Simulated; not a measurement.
## GaN (F-43m): H_i (antibonding, by N), q = 0

Wanted: the geometry of H_i (antibonding, by N) at charge 0 in GaN (F-43m), and the states that it brings. We take a cell of 54 host atoms with 1 H put in.

Main program and level: unnamed code; plane-wave PAW DFT, r2SCAN and HSE06; relaxation and single points of a defect supercell.

Report form: the programs' logs are mostly left out.

### Step 1. Starting point

The cell holds 55 atoms: 27 Ga, 27 N and 1 H. Cell: a = 9.542 Å, b = 9.542 Å, c = 9.542 Å, α = 60.0°, β = 60.0°, γ = 60.0°. It derives from GaN (space group F-43m). Nearest the centre at fractional (0.461, 0.284, 0.461): H55 at 0.00 Å, N28 at 1.03 Å, Ga29 at 1.88 Å, Ga45 at 1.88 Å, Ga27 at 1.88 Å, N22 at 2.41 Å, N24 at 2.41 Å, N40 at 2.41 Å.

As a file:

```xyz
55
Lattice="0.0000 6.7473 6.7473 6.7473 0.0000 6.7473 6.7473 6.7473 0.0000" Properties=species:S:1:pos:R:3 pbc="T T T"
Ga    0.0000    0.0000    0.0000
N     1.1245    1.1245    1.1245
Ga    2.2491    2.2491    0.0000
N     3.3736    3.3736    1.1245
Ga    4.4982    4.4982    0.0000
N     5.6227    5.6227    1.1245
Ga    2.2491    0.0000    2.2491
N     3.3736    1.1245    3.3736
Ga    4.4981    2.2491    2.2491
N     5.6228    3.3736    3.3736
Ga    6.7473    4.4982    2.2491
N     7.8719    5.6227    3.3736
Ga    4.4982    0.0000    4.4982
N     5.6227    1.1245    5.6227
Ga    6.7473    2.2491    4.4982
N     7.8719    3.3736    5.6227
Ga    8.9964    4.4982    4.4982
N    10.1209    5.6227    5.6227
Ga    0.0000    2.2491    2.2491
N     1.1245    3.3736    3.3736
Ga    2.2491    4.4981    2.2491
N     3.3736    5.6228    3.3736
Ga    4.4982    6.7473    2.2491
N     5.6227    7.8719    3.3736
Ga    2.2491    2.2491    4.4981
N     3.3736    3.3736    5.6228
Ga    4.4981    4.4981    4.4981
N     5.6228    5.6228    5.6228
Ga    6.7473    6.7473    4.4981
N     7.8719    7.8719    5.6228
Ga    4.4982    2.2491    6.7473
N     5.6227    3.3736    7.8719
Ga    6.7473    4.4981    6.7473
N     7.8719    5.6228    7.8719
Ga    8.9964    6.7473    6.7473
N    10.1209    7.8719    7.8719
Ga    0.0000    4.4982    4.4982
N     1.1245    5.6227    5.6227
Ga    2.2491    6.7473    4.4982
N     3.3736    7.8719    5.6227
Ga    4.4982    8.9964    4.4982
N     5.6227   10.1209    5.6227
Ga    2.2491    4.4982    6.7473
N     3.3736    5.6227    7.8719
Ga    4.4981    6.7473    6.7473
N     5.6228    7.8719    7.8719
Ga    6.7473    8.9964    6.7473
N     7.8719   10.1209    7.8719
Ga    4.4982    4.4982    8.9964
N     5.6227    5.6227   10.1209
Ga    6.7473    6.7473    8.9964
N     7.8719    7.8719   10.1209
Ga    8.9964    8.9964    8.9964
N    10.1209   10.1209   10.1209
H     5.0281    6.2175    5.0281
```

Known beforehand: the electronic dielectric constant, 6.00, and the static one, 10.56, computed on the host (DFPT, PBEsol).

The cell's shortest repeat is 9.5 Å.

Spin is on, and the cell's moment is fixed at 1 μB.

### Step 2. Relaxing the atoms, r2SCAN

Each atom starts 0.05 Å or so off its site in a random direction: a symmetric start keeps its symmetry, and would miss off-centre moves and Jahn–Teller distortions. Forces are taken on a 2×2×2 shifted mesh. The electron count is odd, so at least one spin is unpaired; this run locks the moment at 1 μB.

Input file q0_M1.relax/input.yaml:

```yaml
crystal:
  lattice:
    - [0.0, 2.24909695, 2.24909695]
    - [2.24909695, 0.0, 2.24909695]
    - [2.24909695, 2.24909695, 0.0]
  atoms:
    - { symbol: Ga, position: [0.0, 0.0, 0.0] }
    - { symbol: "N", position: [0.25, 0.25, 0.25] }
  supercell: [3, 3, 3]
  defects:
    - { interstitial: { symbol: H, position: [0.460735, 0.284462, 0.460735] } }
basis:
  ecutwfc: 500
  xc_grid: 2
hamiltonian:
  xc: r2scan
  pseudopotentials: { kind: paw, paw: { folder: soft_1 } }
kpoints:
  mp_grid: { grid: [2, 2, 2], shift: [0.5, 0.5, 0.5] }
magnetization:
  spin_polarized: true
  initial_magnetization: 1
  spin_locking: { lock_magnetization: hard }
scf:
  occupations: { method: fixed }
  max_iter: 80
output:
  forces: true
  charged_corrections:
    epsilon: 6.0
    static_epsilon: 10.56
    defect_position: [0.460735, 0.284462, 0.460735]
relax:
  f_tol: 0.02
  max_steps: 60
  random_displacement: { amplitude: 0.05, seed: 87 }
checkpoint:
  write: "../q0_M1.relax.run"
  compress: false
  write_wavefunctions: true
  write_every: 100000
```

The run is started by

```sh
> dft run input.yaml --threads 32 --pin off --max-ram 84787MiB --backend cuda --events-out ev --progress --plain --runs-dir out --max-vram 78GiB
```

The job ended after 15 s (1 × NVIDIA GB200 with 32 threads of Arm Neoverse V2, shared host; peak memory 3.5 GiB; 78 s of CPU time).

The steps of the relaxation:

| step | energy less that of the first step (eV) | largest force component (eV/Å) |
| --- | --- | --- |
| 1 | 0.0000 | 2.4040 |
| 2 | -1.4386 | 1.2401 |
| 3 | -1.9070 | 0.2499 |
| 4 | -1.9384 | 0.0910 |
| 5 | -1.9407 | 0.1932 |
| 6 | -1.9426 | 0.0523 |
| 7 | -1.9429 | 0.0076 |

The atoms that moved most (Å, from the sites as typed, ahead of the random displacement, the mean shift of all atoms taken out):

| atom | dx | dy | dz | length |
| --- | --- | --- | --- | --- |
| H55 | -0.126 | 0.120 | -0.126 | 0.215 |
| N28 | -0.121 | 0.121 | -0.121 | 0.209 |
| Ga27 | -0.053 | -0.121 | -0.054 | 0.142 |
| Ga29 | 0.119 | 0.054 | -0.053 | 0.141 |
| Ga45 | -0.053 | 0.053 | 0.119 | 0.141 |
| Ga33 | 0.035 | -0.036 | 0.035 | 0.061 |
| N10 | 0.016 | -0.023 | -0.009 | 0.029 |
| N30 | 0.022 | 0.009 | 0.016 | 0.029 |

The largest force component ends at 0.0076 eV/Å, within the tolerance of 0.02 eV/Å. The energy fell by 1.94 eV, counted from the randomly displaced start.

Neighbours of H55 at the end:

```csv
atom,distance (Å)
N28,1.035
Ga27,2.064
Ga45,2.069
Ga29,2.069
N22,2.276
N40,2.283
N24,2.283
Ga39,2.716
Ga23,2.716
Ga41,2.722
```

### Step 3. Single point on the relaxed structure

This run also reports how far each state near the gap is spread, and the spin density at the nuclei.

Input file q0_M1.semi/input.yaml:

```yaml
crystal:
  checkpoint: "../q0_M1.relax.run"
  host: checkpoint
basis:
  ecutwfc: 500
  xc_grid: 2
hamiltonian:
  xc: r2scan
  pseudopotentials: { kind: paw, paw: { folder: soft_1 } }
kpoints:
  mp_grid: { grid: [2, 2, 2], shift: [0.5, 0.5, 0.5] }
magnetization:
  spin_polarized: true
  initial_magnetization: 1
  spin_locking: { lock_magnetization: hard }
scf:
  occupations: { method: fixed }
  max_iter: 80
output:
  forces: true
  charged_corrections:
    epsilon: 6.0
    static_epsilon: 10.56
    defect_position: [0.460735, 0.284462, 0.460735]
  eigenvalues: true
  eigenstates: { localisation: true }
  efg: {}
checkpoint:
  read: "../q0_M1.relax.run"
  write: "../q0_M1.semi.run"
  compress: false
  write_wavefunctions: false
  write_every: 100000
```

The job ended after 5.4 s (1 × NVIDIA GB200 with 32 threads; peak memory 2.9 GiB; 79 s of CPU time).

From eigenstates.tsv, first k-point; energies on the run's zero. The participation number counts the atoms that a state is spread over, of 55; bands count from 0.

```csv
spin,band,energy (eV),occupation,participation,largest share on,share
down,237,8.705,1.00,32.8,N52,0.06
down,238,8.717,1.00,33.0,N24,0.05
down,239,8.934,1.00,35.2,N54,0.04
down,240,8.948,1.00,36.5,N2,0.04
down,241,9.390,1.00,32.5,N6,0.04
down,242,9.416,1.00,34.3,N42,0.04
down,243,12.284,0.00,53.5,Ga33,0.03
down,244,13.790,0.00,17.4,Ga33,0.19
down,245,14.014,0.00,50.8,Ga27,0.04
down,246,14.122,0.00,50.3,Ga7,0.03
down,247,14.144,0.00,51.2,Ga33,0.03
up,238,8.679,1.00,33.0,N24,0.04
up,239,8.896,1.00,35.2,N54,0.04
up,240,8.910,1.00,36.5,N2,0.04
up,241,9.351,1.00,32.3,N6,0.04
up,242,9.376,1.00,34.1,N42,0.04
up,243,12.203,1.00,52.9,Ga33,0.03
up,244,13.645,0.00,15.1,Ga33,0.21
up,245,13.950,0.00,50.4,Ga27,0.04
up,246,14.059,0.00,50.2,Ga7,0.03
up,247,14.091,0.00,51.2,Ga33,0.03
up,248,14.206,0.00,49.0,Ga33,0.05
```

The largest moments in the atoms' spheres: N16 0.03, N32 0.03, N34 0.03, N40 0.02, N24 0.02, N22 0.02 μB.

Contact couplings A = (2/3) μ0 ge μB gN μN ρs / (2S h), for each element's most abundant magnetic isotope:

| atom | isotope | distance from the centre (Å) | contact spin density (e/Å³) | A (MHz) |
| --- | --- | --- | --- | --- |
| Ga33 | 69Ga | 3.03 | 4.30 | 684.9 |
| Ga21 | 69Ga | 4.30 | 1.38 | 220.8 |
| Ga3 | 69Ga | 4.29 | 1.20 | 192.0 |
| Ga19 | 69Ga | 4.30 | 1.20 | 191.9 |
| Ga27 | 69Ga | 2.02 | 0.796 | 126.9 |
| Ga25 | 69Ga | 4.87 | 0.790 | 126.0 |
| Ga9 | 69Ga | 4.87 | 0.790 | 126.0 |
| Ga31 | 69Ga | 4.37 | 0.771 | 123.0 |
| Ga15 | 69Ga | 4.38 | 0.771 | 123.0 |
| Ga45 | 69Ga | 2.01 | 0.770 | 122.8 |

### Step 4. Single point, HSE06

Exact exchange opens the gap and lessens the self-interaction that spreads bound carriers; this run is a single point, since a relaxation would cost many times more. This run also reports how far each state near the gap is spread, and the spin density at the nuclei.

q0_M1.hybm/input.yaml, as its differences from q0_M1.semi/input.yaml of step 3:

```diff
@@ -4,6 +4,6 @@
 basis:
-  ecutwfc: 500
+  ecutwfc: 420
   xc_grid: 2
 hamiltonian:
-  xc: r2scan
+  xc: hse06
   pseudopotentials: { kind: paw, paw: { folder: soft_1 } }
@@ -28,4 +28,3 @@
 checkpoint:
-  read: "../q0_M1.relax.run"
-  write: "../q0_M1.semi.run"
+  write: "../q0_M1.hybm.run"
   compress: false
```

Elapsed: 35 s, on 1 × NVIDIA GB200 with 32 threads; peak memory 4.2 GiB.

Under HSE06 at a 2×2×2 shifted mesh the largest force component on this structure is 0.05 eV/Å.

The largest moments in the atoms' spheres: N32 0.03, N16 0.03, N34 0.02, N40 0.02, N24 0.02, N22 0.02 μB.

Contact couplings A = (2/3) μ0 ge μB gN μN ρs / (2S h), for each element's most abundant magnetic isotope:

| atom | isotope | distance from the centre (Å) | contact spin density (e/Å³) | A (MHz) |
| --- | --- | --- | --- | --- |
| Ga33 | 69Ga | 3.03 | 4.33 | 690.1 |
| Ga21 | 69Ga | 4.30 | 1.38 | 219.7 |
| Ga3 | 69Ga | 4.29 | 1.18 | 187.5 |
| Ga19 | 69Ga | 4.30 | 1.18 | 187.4 |
| Ga25 | 69Ga | 4.87 | 0.736 | 117.3 |

From the caveats of place-levels on the HSE06 run of this state at a 2×2×2 shifted mesh, each cut to its opening words:

- charge 0 (1 μB): a band-filling correction moves a carrier to the host's band edge, which changes its energy by -0.898 eV
- charge 0 (1 μB): flagged: stability check not made

### Step 5. Results

```json
{
 "charge": "0",
 "total moment": "1.00 μB, locked in the input",
 "energy gained in the first finished relaxation of this state as set up": "1.94 eV, from the start as set up",
 "largest displacement from the places given at the start (r2SCAN)": "0.21 Å",
 "neighbours of H55 (r2SCAN)": "N 1.04, Ga 2.06, Ga 2.07, Ga 2.07, N 2.28, N 2.28, N 2.28 Å",
 "states at the filling edge (r2SCAN, 2×2×2 shifted mesh)": "highest filled above lowest empty",
 "largest moment in an atom's sphere (r2SCAN, 2×2×2 shifted mesh)": "0.03 μB on N16, 4.0 Å from the centre; 2 others come within a tenth of that",
 "states at the filling edge (HSE06, 2×2×2 shifted mesh)": "highest filled above lowest empty",
 "largest moment in an atom's sphere (HSE06, 2×2×2 shifted mesh)": "0.03 μB on N32, 4.0 Å from the centre; 2 others come within a tenth of that"
}
```

What this shows: At charge 0 the cell relaxes by 1.94 eV from its start (a figure that depends in part on that start) in its first finished relaxation; after the last one (r2SCAN) atoms stand up to 0.21 Å from the places given at the start. place-levels (HSE06) holds charge 0 at 1 μB, and puts (+1/0) at 3.10 eV (with band filling) and (0/−1) at 4.32 eV (with band filling) above the valence top, with a gap of 3.00 eV. The energy fell by 1.943 eV from the randomly displaced start; against the sites as typed, H55 ends farthest off, by 0.21 Å, once the mean shift is taken out. Under r2SCAN at a 2×2×2 shifted mesh, the highest filled level lies above the lowest empty one, over k-points or spin channels, which fixed occupations don't describe. Under r2SCAN at a 2×2×2 shifted mesh, the place-levels run that reads this state adds a band-filling term of -1.06 eV, which it does where it finds carriers beyond a band edge of the host. Under r2SCAN the spin or a carrier reads as spread out; as far as it is, those hyperfine couplings shrink as the cell grows and aren't those of a centre alone. Under HSE06 at a 2×2×2 shifted mesh, the highest filled level lies above the lowest empty one, over k-points or spin channels, which fixed occupations don't describe. Under HSE06 at a 2×2×2 shifted mesh, the place-levels run that reads this state adds a band-filling term of -0.90 eV, which it does where it finds carriers beyond a band edge of the host. Under HSE06 the spin or a carrier reads as spread out; as far as it is, those hyperfine couplings shrink as the cell grows and aren't those of a centre alone. Limits (r2SCAN results): r2SCAN makes the gap too small and tends to spread out bound carriers.

[Logs are printed without paths, hosts, clocks, repeated set-up lines and the standing remarks that a program may print on its own settings, such as how far it seeks lower states.]

[Hosts, paths, dates, database ids (printed as entryN), source tags and the programs' standing remarks are cut or masked in the printed files.]

[A defect's name tells the site on which it was built; relaxed atoms can leave that site.]

[For some hosts the program warned that the k-mesh of the response run may be too coarse for force constants and the static dielectric constant; such warnings are not shown here.]
